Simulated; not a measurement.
## MnH2O2 (model structure) sheet: optical absorption

Wanted: the polarisability per area and the absorbance of a MnH2O2 (model structure) sheet. The structure is a model built here, which may or may not match a known phase.

Calculated with an electronic-structure code; DFT, PBE+U, plane-wave PAW, default files, scalar-relativistic, independent-particle optical response without local fields.

Most raw output is cut from this account.

## 1. Starting point

The cell holds 5 atoms: 1 Mn, 2 O and 2 H. Its edges and angles: a = 3.396 Å, b = 3.396 Å, c = 32.291 Å, α = 90.0°, β = 90.0°, γ = 120.0°. All Zn replaced by Mn in a single layer of ZnH2O2. Vacuum lies along c. The height across the vacuum is the one that the program set for its solve, not the one typed.

## 2. Relaxation

The structure was built or cut out here, so it is relaxed before any spectrum is computed.

This step: DFT, PBE+U, plane-wave PAW, default files, scalar-relativistic, relaxation.

input.yaml

```yaml
crystal:
  lattice:
    - [3.39616246, 0.0, 0.0]
    - [-1.69808123, 2.94116297, 0.0]
    - [0.0, 0.0, 20.0492705]
  atoms:
    - { symbol: Mn, position: [0.33333333, 0.66666667, 0.5], spin: 4.0 }
    - { symbol: O, position: [0.0, 0.0, 0.55483282] }
    - { symbol: O, position: [0.66666667, 0.33333333, 0.44516718] }
    - { symbol: H, position: [0.0, 0.0, 0.60587236] }
    - { symbol: H, position: [0.66666667, 0.33333333, 0.39412764] }
  periodic: [true, true, false]
magnetization:
  spin_polarized: true
kpoints:
  mp_grid: { grid: [9, 9, 1] }
scf:
  occupations: { method: fermi_dirac, width: 0.05 }
hamiltonian:
  xc: pbe
  pseudopotentials: { kind: paw }
  hubbard: [{ species: Mn, l: d, u_eff: 3.9 }]
output:
  forces: true
  stress: true
relax:
  f_tol: 0.02
  max_steps: 50
  cell: {}
```

The run is started by

```console
> dft run input.yaml --threads 4 --pin off --max-ram 8192MiB --backend cpu --events-out ev --progress --plain --runs-dir out
```

The job ended after 44 s (4 threads of Intel Xeon Platinum 8259CL at 2.50GHz (Skylake/Cascade Lake), shared host; peak memory 0.79 GiB).

With the open boundary the program solves in a cell lengthened to 32.3 Å along the normal; volumes below are of that cell.

The steps of the relaxation:

```csv
step,energy less that of the first step (eV),largest force component (eV/Å),volume (Å³)
1,0.0000,2.3219,322.54
2,-0.1351,0.8235,324.97
3,-0.1503,0.1863,322.36
4,-0.1511,0.0067,322.13
5,-0.1516,0.0012,321.52
6*,-0.1509,0.0014,321.52
6*,-0.1509,0.0014,321.52
```

Relaxation steps marked * repeat the geometry before them on a plane-wave basis chosen anew for their cell, so energy and pressure can jump there.

Forces are held to the 12 operations that the run works with; a distortion that breaks them can't arise in this run.

| cell as run | before | after | change |
| --- | --- | --- | --- |
| a (Å) | 3.396 | 3.391 | -0.2 % |
| b (Å) | 3.396 | 3.391 | -0.2 % |

The atoms that moved most (Å, along periodic axes as changes of fractional coordinates times the final cell, across vacuum about the mean position):

```
atom     dx     dy      dz  length
  H4  0.000  0.000  -0.088   0.088
  H5  0.000  0.000   0.088   0.088
  O3  0.000  0.000   0.031   0.031
  O2  0.000  0.000  -0.031   0.031
```

The relaxation ends with a largest force component of 0.0014 eV/Å.

## 3. Ground state and bands

The self-consistent density comes first; it also tells whether there is a gap, which decides the occupations and the need for a Drude term.

This step: DFT, PBE+U, plane-wave PAW, default files, scalar-relativistic, ground state.

The cell differs from the one that the last finished run ended in (c 32.291 → 19.070 Å).

input.yaml

```yaml
crystal:
  lattice:
    - [3.3907633634, 0.0, 0.0]
    - [-1.6953816817, 2.9364872109, 0.0]
    - [0.0, 0.0, 19.07]
  atoms:
    - { symbol: Mn, position: [0.3333333333, 0.6666666667, 0.5], spin: 4.0 }
    - { symbol: O, position: [0.0, 0.0, 0.5560085658] }
    - { symbol: O, position: [0.6666666667, 0.3333333333, 0.4439914342] }
    - { symbol: H, position: [0.0, 0.0, 0.6067021641] }
    - { symbol: H, position: [0.6666666667, 0.3333333333, 0.3932978359] }
magnetization:
  spin_polarized: true
kpoints:
  mp_grid: { grid: [9, 9, 1] }
  band_path:
    path:
      - [0.0, 0.0, 0.0]
      - [0.5, 0.0, 0.0]
      - [0.33333333, 0.33333333, 0.0]
      - [0.0, 0.0, 0.0]
    npoints: 20
scf:
  occupations: { method: fermi_dirac, width: 0.05 }
  n_extra_bands: 11
hamiltonian:
  xc: pbe
  pseudopotentials: { kind: paw }
  hubbard: [{ species: Mn, l: d, u_eff: 3.9 }]
output:
  forces: true
  stress: true
  populations: true
  write_bands: true
  write_density: true
  write_potential: true
  elf: true
  volumetric_format: npy
```

The job ended after 10 s (4 threads; peak memory 0.75 GiB).

Read-outs, printed or worked out from the files:

```
free energy            : -5065.3885 eV
Fermi energy           : -0.1879 eV
gap by band count      : 1.539 eV
magnetization          : 5.000 μB
absolute magnetization : 5.000 μB
site moments           : 4.314, 0.02407, 0.02407, 0.003069, 0.003069 μB
electrons              : 29
symmetry operations    : 12
gap on the path        : 1.539 eV
```

There is a gap, 1.54 eV on the path, so no carriers' term is needed.

Both spins together. The electronic bands at the labelled points (eV, zero at the Fermi level; v1 is the highest filled band, c1 the lowest empty one):

```csv
point,v4,v3,v2,v1,c1,c2,c3,c4
Γ,-2.70,-2.70,-0.81,-0.81,0.73,1.00,1.39,1.50
halfway,-2.98,-2.83,-1.84,-0.96,2.12,2.26,2.40,2.45
M,-3.40,-3.29,-2.38,-0.93,3.57,4.36,4.48,4.48
halfway,-3.39,-3.32,-2.11,-1.30,3.79,4.30,4.41,4.66
K,-3.51,-3.50,-1.78,-1.78,4.09,4.25,4.25,4.83
halfway,-3.08,-2.83,-1.72,-1.26,2.53,2.61,2.70,2.77
Γ,-2.70,-2.70,-0.81,-0.81,0.73,1.00,1.39,1.50
```

Spin density in the ca plane at fractional y = 0.000, with atoms of O and H within 0.2 Å of it.

Values in e/Å³, 5 rows by 16 columns, each cell a mean:
```
0.00 0.00 0.00 0.00 0.00 0.00 0.00 0.00 0.01 0.03 0.01 0.00 0.00 0.00 0.00 0.00
0.00 0.00 0.00 0.00 0.00 0.00 0.00 0.01 0.06 0.03 0.00 0.00 0.00 0.00 0.00 0.00
0.00 0.00 0.00 0.00 0.00 0.00 0.00 0.01 0.11 0.05 0.00 0.00 0.00 0.00 0.00 0.00
0.00 0.00 0.00 0.00 0.00 0.00 0.00 0.01 0.04 0.01 0.00 0.00 0.00 0.00 0.00 0.00
0.00 0.00 0.00 0.00 0.00 0.00 0.00 0.00 0.00 0.04 0.01 0.00 0.00 0.00 0.00 0.00
```
Atoms in or near the plane, at fractional coordinates: O at (0.56, 0.00), H at (0.61, 0.00).

Valence density in the ca plane at fractional y = 0.000, with atoms of O and H within 0.2 Å of it. It is the smooth field of the valence electrons, not physical close to the nuclei.

Ten steps, logarithmic in the rise over the least value, from '0' (0.0 e/Å³) to '9' (6.9 e/Å³), each cell a mean:
```
00000000000000000000000001258987531000000000
00000000000000000000001111235664310000000000
00000000000000000000012222223332100000000000
00000000000000000000112333332211000000000000
00000000000000000000123333332110000000000000
00000000000000000000012333322221000000000000
00000000000000000000001122234543210000000000
00000000000000000000000111247876420000000000
00000000000000000000000001258997631000000000
```
Atoms in or near the plane, at fractional coordinates: O at (0.56, 0.00), H at (0.61, 0.00).

## 4. Spectrum

The spectrum is a sum over vertical transitions between filled and empty bands at the fixed density, so many empty bands are needed.

This step: DFT, PBE+U, plane-wave PAW, default files, scalar-relativistic, independent-particle optical response without local fields.

input.yaml, the sections that differ from step 3:

```yaml
kpoints:
  mp_grid: { grid: [9, 9, 1] }
scf:
  occupations: { method: gaussian, width: 0.02 }
output:
  optics:
    e_range: [0, 10]
    de: 0.05
    sigma: 0.15
    nscf_kmesh: { grid: [12, 12, 1] }
    bands: { spectra_wanted_up_to: 10 }
# crystal, magnetization, hamiltonian: as in step 3
```

Run time: 36 s. Hardware: 4 threads; peak memory 1.2 GiB.

Read-outs, printed or worked out from the files:

- static polarisability along x: 0.8887 Å
- onset (0.5 % absorbance, or the direct gap if higher): 3.458 eV
- strongest absorbance peak: 8.770 eV
- peak absorbance: 5.769 %
- least direct gap on the mesh: 1.539 eV
- bands summed: 41
- spectra valid up to: 14.15 eV
- program's estimate of the k-sum error in Im epsilon: 0.09 %
- electrons in the f-sum: 9.208

The absorbance of the free sheet, E ∥ x or y by photon energy; read off at these points:

```
photon energy (eV)  absorbance of the free sheet, E ∥ x or y (%)
             1.250                                        2.3e-5
             1.500                                       0.00602
             1.750                                        0.0450
             2.000                                        0.0933
             2.250                                         0.360
             2.500                                         0.425
             2.750                                         0.372
             3.000                                         0.341
             3.250                                         0.327
             3.500                                         0.618
             3.750                                          1.46
             3.850                                          1.51
             4.000                                          1.43
             4.250                                          1.34
             4.500                                          1.14
             4.750                                          1.01
             5.000                                         0.991
             5.250                                          1.38
             5.500                                          1.43
             5.750                                          1.28
             6.000                                          1.53
             6.250                                          1.68
             6.500                                          2.61
             6.750                                          3.66
             7.000                                          3.61
             7.250                                          3.71
             7.500                                          4.14
             7.750                                          4.79
             8.000                                          5.09
             8.200                                          5.50
             8.250                                          5.43
             8.500                                          4.40
             8.750                                          5.76
             9.000                                          5.54
             9.250                                          4.58
             9.500                                          3.48
             9.750                                          3.30
            10.000                                          3.74
```

The Im polarisability per area, E ∥ x or y has structure finer than the step of the table below, so its rows give means over 0.5 eV, whole bins alone (the curve runs from 0 to 10 eV). Peaks (eV: height): 2.35: 0.293, 3.80: 0.633, 8.20: 1.12, 8.75: 1.10.

The Im polarisability per area, E ∥ x or y by photon energy; means over each step:

photon energy (eV), Im polarisability per area, E ∥ x or y (Å) and a bar:
```
      1.0       0.00 
      1.5       0.01 
      2.0       0.10 ###
      2.5       0.26 #######
      3.0       0.18 #####
      3.5       0.33 #########
      4.0       0.57 ################
      4.5       0.41 ###########
      5.0       0.34 ##########
      5.5       0.40 ###########
      6.0       0.40 ###########
      6.5       0.65 ##################
      7.0       0.86 ########################
      7.5       0.91 ##########################
      8.0       1.06 ##############################
      8.5       0.97 ###########################
      9.0       1.00 ############################
      9.5       0.62 ##################
```

Table of Re polarisability per area, E ∥ x or y by photon energy:

photon energy (eV), Re polarisability per area, E ∥ x or y (Å) and a bar:
```
      0.0       0.89 #####################
      0.5       0.90 #####################
      1.0       0.92 #####################
      1.5       0.98 #######################
      2.0       1.08 ##########################
      2.5       0.95 ######################
      3.0       0.96 #######################
      3.5       1.25 ##############################
      4.0       0.86 ####################
      4.5       0.75 #################
      5.0       0.87 ####################
      5.5       0.83 ###################
      6.0       0.96 #######################
      6.5       1.14 ###########################
      7.0       0.84 ###################
      7.5       0.82 ###################
      8.0       0.65 ##############
      8.5       0.46 #########
      9.0       0.18 ##
      9.5       0.10 
     10.0       0.24 ####
```

## 5. Outcome

```yaml
gap_on_the_path: 1.54 eV
static_polarisability_along_x: 0.889 Å
onset_0p5_absorbance_or_the_direct_gap_if_higher: 3.46 eV
strongest_absorbance_peak: 8.77 eV
peak_absorbance: 5.77 %
```

What this shows: At this level (PBE+U, independent particles) the MnH2O2 sheet has a static in-plane polarisability of 0.89 Å and absorbs 0.4 % of green light at normal incidence. The absorbance passes 0.5 % only at 3.46 eV, 1.92 eV above the least direct gap: the lowest transitions are weak or forbidden for this polarisation, or few states take part. In the base run the highest peak of the absorbance is 5.8 % of normally incident light, at 8.77 eV (E ∥ x, up to 10 eV). Excitons and phonon-assisted transitions are missing, and so are local fields. In the base run ε includes the program's bounded estimate of what the bands above those summed add. The magnetic state comes from one start and need not be the lowest. In the base run the cell is 19.1 Å high, and the in-plane polarisability is (ε − 1) times that height over 4π; a run in another cell uses its own height.

[Logs are printed without paths, hosts, clocks, repeated set-up lines and the standing remarks that a program may print on its own settings, such as how far it seeks lower states.]

[Hosts, paths, dates, database ids (printed as entryN), source tags and the programs' standing remarks are cut or masked in the printed files.]
